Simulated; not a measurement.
# Band extrema and thermoelectric coefficients of SiO2, part 2 of 3

Wanted: the gap, valleys, effective masses and constant-relaxation-time transport of SiO2.

DFT PBEsol, scalar-relativistic, plane waves, PAW; PAW set soft_1.

So far, gap on the ground-state mesh (eV): step 2 (a first look on a coarse mesh) 4.82; step 3 (relaxing cell and atoms, k-mesh 6×6×6, smearing width 0.02 eV) 4.89. The relaxed cell has a = 5.649, c = 11.241 Å (conventional setting).

## Step 4: Tighter thresholds

The runs that follow take small differences, which need a base closer to rest than an ordinary relaxation gives.

input.yaml reads:

```yaml
crystal:
  lattice:
    - [-2.8243851884, 2.8243851884, 5.6205521988]
    - [2.8243851884, -2.8243851884, 5.6205521988]
    - [2.8243851884, 2.8243851884, -5.6205521988]
  atoms:
    - { symbol: Si, position: [0.375, 0.9860925313, 0.1110925313] }
    - { symbol: Si, position: [0.7360925313, 0.125, 0.1110925313] }
    - { symbol: Si, position: [0.0139074687, 0.625, 0.8889074687] }
    - { symbol: Si, position: [0.875, 0.2639074687, 0.8889074687] }
    - { symbol: O, position: [0.7170254343, 0.2829745657, 0.0] }
    - { symbol: O, position: [0.2829745657, 0.7170254343, 0.0] }
    - { symbol: O, position: [0.8658107285, 0.3658107285, 0.5] }
    - { symbol: O, position: [0.8841892715, 0.8841892715, 0.0] }
    - { symbol: O, position: [0.1158107285, 0.1158107285, 0.0] }
    - { symbol: O, position: [0.0329745657, 0.5329745657, 0.0659491314] }
    - { symbol: O, position: [0.4670254343, 0.9670254343, 0.9340508686] }
    - { symbol: O, position: [0.6341892715, 0.1341892715, 0.5] }
kpoints:
  mp_grid: { grid: [6, 6, 6] }
hamiltonian:
  xc: pbesol
  pseudopotentials: { kind: paw, paw: { folder: soft_1 }, xc_functional: pbe }
scf:
  occupations: { method: fixed }
output:
  forces: true
  stress: true
  eigenvalues: true
basis:
  ecutwfc: 600.0
relax:
  adjacent_minimum: "off"
  f_tol: 0.001
  max_steps: 60
  cell: { stress_tol: 0.01 }
```

The run is started by

```bash
$ dft run input.yaml --threads 4 --pin off --max-ram 16384MiB --backend cpu --events-out ev --progress --plain --runs-dir out
```

Numbers of over 12 decimals in the logs are rounded to 6 here.

What it wrote:

```text
[...]
Crystal: 12 atoms, lattice volume = 179.344 Å³
Basis set: ecut = 600 eV, 5975 PW (Γ), exchange–correlation on 120×120×120 points (8 copies of the dense FFT grid, shifted against one another)
Bands: 44, of which v1, the nominal top of the filled ones, is band 32 counted from 1 (31 counted from 0)
Symmetry: 8 space group operations
[...]
- { symbol: O, position: [0.716963, 0.283037, 0.0] }
    - { symbol: O, position: [0.283037, 0.716963, 0.0] }
    - { symbol: O, position: [0.865746, 0.365746, 0.5] }
    - { symbol: O, position: [0.884254, 0.884254, 0] }
    - { symbol: O, position: [0.115746, 0.115746, 0] }
    - { symbol: O, position: [0.033037, 0.533037, 0.066074] }
    - { symbol: O, position: [0.466963, 0.966963, 0.933926] }
    - { symbol: O, position: [0.634254, 0.134254, 0.500000] }
[key lines of the parts left out:]
SCF converged after 5 iterations
Free energy (F): -6984.896062 eV
Fermi energy:    1.330128 eV
P = ⅓ Tr σ = 0.0002 GPa (0.002 kbar)
```

It took 41 s on 4 threads of Arm Neoverse V2, shared host; peak memory 0.81 GiB.

Little changed from the start: no atom moved by 0.005 Å and no cell edge by 0.1 %.

This step gave:

| Property | Result |
| --- | --- |
| pressure | 1.98e-4 GPa |
| volume per atom | 14.94 Å³/atom |
| gap on the ground-state mesh | 4.893 eV |
| direct gap on the ground-state mesh | 4.893 eV |

## Step 5: Band mesh and path

Transport needs the bands over the whole zone. They are solved at fixed density on 12×12×12 points, with empty bands.

input.yaml reads:

```yaml
crystal:
  lattice:
    - [-2.8239796106, 2.8239796106, 5.621435399]
    - [2.8239796106, -2.8239796106, 5.621435399]
    - [2.8239796106, 2.8239796106, -5.621435399]
  atoms:
    - { symbol: Si, position: [0.375, 0.9860332057, 0.1110332057] }
    - { symbol: Si, position: [0.7360332057, 0.125, 0.1110332057] }
    - { symbol: Si, position: [0.0139667943, 0.625, 0.8889667943] }
    - { symbol: Si, position: [0.875, 0.2639667943, 0.8889667943] }
    - { symbol: O, position: [0.7169627811, 0.2830372189, 0.0] }
    - { symbol: O, position: [0.2830372189, 0.7169627811, 0.0] }
    - { symbol: O, position: [0.8657456301, 0.3657456301, 0.5] }
    - { symbol: O, position: [0.8842543699, 0.8842543699, 0.0] }
    - { symbol: O, position: [0.1157456301, 0.1157456301, 0.0] }
    - { symbol: O, position: [0.0330372189, 0.5330372189, 0.0660744378] }
    - { symbol: O, position: [0.4669627811, 0.9669627811, 0.9339255622] }
    - { symbol: O, position: [0.6342543699, 0.1342543699, 0.5] }
kpoints:
  mp_grid: { grid: [6, 6, 6] }
  band_path:
    path:
      - [[0.0, 0.0, 0.0], [0.0, 0.0, 0.5], [0.25, 0.25, 0.25], [0.0, 0.5, 0.0], [0.0, 0.0, 0.0], [0.5, 0.5, -0.5], [0.31309118, 0.68690882, -0.31309118]]
      - [[-0.31309118, 0.31309118, 0.31309118], [0.0, 0.0, 0.0]]
      - [[0.0, 0.0, 0.5], [-0.12618237, 0.12618237, 0.5]]
      - [[0.5, 0.5, -0.12618237], [0.5, 0.5, -0.5]]
    npoints: 8
hamiltonian:
  xc: pbesol
  pseudopotentials: { kind: paw, paw: { folder: soft_1 }, xc_functional: pbe }
scf:
  occupations: { method: gaussian, width: 0.01 }
  n_extra_bands: 18
output:
  eigenvalues: true
  boltztrap: { nscf_kmesh: [12, 12, 12] }
basis:
  ecutwfc: 600.0
checkpoint:
  read: start.run
  write: ck
  compress: false
  write_wavefunctions: false
  write_every: 100000
```

What it wrote:

```text
Warning: checkpoint.read: basis.xc_grid differs: saved 2, current 1 (points along each axis for each point of the dense box; where the key is left out runs that use forces, runs that use the stress, dielectric runs by a finite field, finite-displacement phonons, runs of phonons.displacement_patterns under a GGA or a meta-GGA, phonons by method: dfpt, dielectric runs by the response, runs on support functions, runs on [...]
[...]
Crystal: 12 atoms, lattice volume = 179.321 Å³
Basis set: ecut = 600 eV, 5943 PW (Γ)
Bands: 50, of which v1, the nominal top of the filled ones, is band 32 counted from 1 (31 counted from 0)
Symmetry: 8 space group operations
[...]
k-points: 30 of 216 (time reversal used)
[...]
SCF iter   3: F=-6984.896389 eV  HF=-6984.896389 eV  |F-HF|=1.06e-9  |Δ(HF+E_count)|=  6.44e-10  Δρ=9.85e-7  dr2=9.61e-10  ethr=7.78e-12  ⟨swp⟩=1.0  Hψ=3942  notcnv=0
SCF 1 converged in 3 iterations: F = -6984.896389 eV  dr2 = 9.61e-10
[...]
NSCF: frozen V_eff on 76 k-points
[...]
SCF converged after 3 iterations
Free energy (F): -6984.896389 eV
[...]
Internal energy: -6984.896389 eV  (E = F + TS)
E sigma→0 (E₀):  -6984.896389 eV
Fermi energy:    3.776657 eV
[...]
--- Band table (eV; the first three rows and the last of 30) ---
  k-point 0: bands = [... 28 lower, 0.6323, 0.6323, 1.0732, 1.3302, 6.2232, 8.5963, 8.6089, 10.1640, ... 14 higher]
  k-point 1: bands = [... 28 lower, 0.4896, 0.5560, 1.0455, 1.2552, 6.6492, 8.7889, 8.9304, 10.1433, ... 14 higher]
  k-point 2: bands = [... 28 lower, 0.2327, 0.7179, 0.7796, 1.2336, 7.6023, 9.2235, 9.7305, 10.0920, ... 14 higher]
  k-point 29: bands = [... 28 lower, 0.4946, 0.8065, 0.8261, 0.8261, 7.8381, 7.8381, 9.1811, 9.1811, ... 14 higher]
```

The job ended after 88 s (4 threads; peak memory 1.5 GiB).

Numbers from this step:

| Item | Value |
| --- | --- |
| free energy | -6984.8964 eV |

Electronic bands along the path, in eV, zero at the Fermi level of the run; v1 is the highest filled band, c1 the lowest empty one:

```
     point     v4     v3     v2     v1    c1    c2    c3    c4
         Γ  -3.14  -3.14  -2.70  -2.45  2.45  4.82  4.83  6.39
   halfway  -3.42  -3.12  -2.85  -2.55  3.32  5.21  5.53  6.34
         X  -3.60  -3.58  -2.94  -2.53  4.43  5.82  6.34  6.35
   halfway  -3.62  -3.61  -2.86  -2.58  4.62  5.72  5.94  6.15
         P  -3.63  -3.63  -2.70  -2.70  5.10  5.10  6.00  6.00
   halfway  -3.41  -3.23  -2.79  -2.69  4.59  4.87  5.56  6.32
         N  -3.16  -3.00  -2.92  -2.75  4.13  4.71  5.23  6.21
   halfway  -3.38  -3.16  -2.73  -2.59  3.05  4.90  5.37  6.11
         Γ  -3.14  -3.14  -2.70  -2.45  2.45  4.82  4.83  6.39
   halfway  -3.21  -3.07  -2.85  -2.63  2.98  4.77  5.18  5.87
         M  -3.28  -2.97  -2.95  -2.95  4.06  4.06  5.40  5.40
   halfway  -3.43  -2.99  -2.96  -2.86  4.17  4.35  5.42  5.49
         S  -3.11  -3.02  -2.99  -2.78  4.32  4.85  4.97  5.62
jump to S0  -3.11  -3.02  -2.99  -2.78  4.32  4.85  4.97  5.62
   halfway  -3.40  -3.17  -2.71  -2.62  3.16  4.85  5.54  6.11
         Γ  -3.14  -3.14  -2.70  -2.45  2.45  4.82  4.83  6.39
 jump to X  -3.60  -3.58  -2.94  -2.53  4.43  5.82  6.34  6.35
   halfway  -3.56  -3.52  -2.95  -2.55  4.48  5.81  5.99  6.00
         R  -3.52  -3.35  -2.96  -2.59  4.61  5.52  5.57  5.86
 jump to G  -3.52  -3.35  -2.96  -2.59  4.61  5.52  5.57  5.86
   halfway  -3.44  -3.00  -2.96  -2.82  4.47  4.48  5.28  5.64
         M  -3.28  -2.97  -2.95  -2.95  4.06  4.06  5.40  5.40
```

On this path the gap is direct, 4.89 eV, with the valence top at Γ and the conduction bottom at Γ.

## Step 6: Effective masses

Central differences along 13 directions give the curvature at each extremum. Two step lengths are used, which the caption names.

input.yaml, the sections that differ from step 5:

```yaml
kpoints:
  mp_grid: { grid: [6, 6, 6] }
output:
  eigenvalues: true
  eigenstates:
    kpoints:
      - [0.0, 0.0, 0.0]
      - [-0.003595603, 0.003595603, 0.003595603]
      - [0.003595603, -0.003595603, 0.003595603]
      - [0.007157434, 0.007157434, -0.007157434]
      - [0.0, 0.0, 0.00508495]
      - [-0.00508495, 0.00508495, 0.0]
      - [0.002518595, 0.007603545, -0.002518595]
      - [-0.007603545, -0.002518595, 0.007603545]
      [... 151 more points cut here ...]
# crystal, hamiltonian, scf, basis, checkpoint: as in step 5
```

What it wrote:

```text
[...]
Crystal: 12 atoms, lattice volume = 179.321 Å³
Basis set: ecut = 600 eV, 5943 PW (Γ)
Bands: 50, of which v1, the nominal top of the filled ones, is band 32 counted from 1 (31 counted from 0)
Symmetry: 8 space group operations
[...]
k-points: 30 of 216 (time reversal used)
[...]
SCF iter   3: F=-6984.896389 eV  HF=-6984.896389 eV  |F-HF|=1.06e-9  |Δ(HF+E_count)|=  6.44e-10  Δρ=9.85e-7  dr2=9.61e-10  ethr=7.78e-12  ⟨swp⟩=1.0  Hψ=3942  notcnv=0
SCF 1 converged in 3 iterations: F = -6984.896389 eV  dr2 = 9.61e-10
[...]
SCF converged after 3 iterations
Free energy (F): -6984.896389 eV
[...]
Internal energy: -6984.896389 eV  (E = F + TS)
E sigma→0 (E₀):  -6984.896389 eV
Fermi energy:    3.776657 eV
[...]
--- Band table (eV; the first three rows and the last of 30) ---
  k-point 0: bands = [... 28 lower, 0.6323, 0.6323, 1.0732, 1.3302, 6.2232, 8.5963, 8.6089, 10.1640, ... 14 higher]
  k-point 1: bands = [... 28 lower, 0.4896, 0.5560, 1.0455, 1.2552, 6.6492, 8.7889, 8.9304, 10.1433, ... 14 higher]
  k-point 2: bands = [... 28 lower, 0.2327, 0.7179, 0.7796, 1.2336, 7.6023, 9.2235, 9.7305, 10.0920, ... 14 higher]
  k-point 29: bands = [... 28 lower, 0.4946, 0.8065, 0.8261, 0.8261, 7.8381, 7.8381, 9.1811, 9.1811, ... 14 higher]
```

Wall time 79 s (4 threads); peak memory 1.4 GiB.

Numbers from this step:

```
gap                             : 4.893 eV
least direct gap at the extrema : 4.893 eV
```

Principal masses from central differences at 0.008 and 0.03 1/Å; none where several bands meet, where no mass tensor could be fitted or where the gap at the point is too small for a parabola. Band extrema:

```
      band  point  k1  k2    k3  valleys in the zone  degeneracy  E - E_VBM (eV)  direct gap there (eV)  m1 (m_e)  m2 (m_e)  m3 (m_e)  DOS mass of one valley (m_e)  conductivity mass (m_e)  non-parabolicity (1/eV)
conduction      Γ   0   0     0                    1           1           4.893                  4.893     0.495     0.571     0.571                         0.544                    0.543                        -
   valence      Γ   0   0     0                    1           1               0                  4.893       1.5      2.61      2.61                          2.17                      2.1                        -
   valence      X   0   0  -0.5                    2           1         -0.0862                  6.968      1.62      2.68      20.3                          4.45                     2.88                        -
```

Cartesian directions of the cell. Directional masses, by row:

```
      band  point  branch from the edge  offset from the edge (eV)  m along 100 (m_e)  m along 010 (m_e)  m along 001 (m_e)  m along 110 (m_e)  m along 101 (m_e)  m along 011 (m_e)  m along 111 (m_e)
conduction      Γ                     1                          0               0.57               0.57              0.495               0.57               0.53               0.53              0.543
   valence      Γ                     1                          0               2.61               2.61                1.5               2.61               1.91               1.91                2.1
   valence      X                     1                          0               4.73               4.73               1.62               20.2               2.41               2.41                4.2
```

Band alignment, in eV, zero at the valence-band maximum:

```
              energy (eV)
conduction Γ         4.89
   valence Γ         0.00
   valence X        -0.09
```

The refined gap is 4.893 eV, within a few meV of the value on the ground-state mesh.

[end of part 2 of 3]

[Launcher and loader lines and one remark on files are left out of these logs.]

[Logs are printed without paths, hosts, clocks, repeated set-up lines and the standing remarks that a program may print on its own settings, such as how far it seeks lower states.]

[Hosts, paths, dates, database ids (printed as entryN), source tags and the programs' standing remarks are cut or masked in the printed files.]
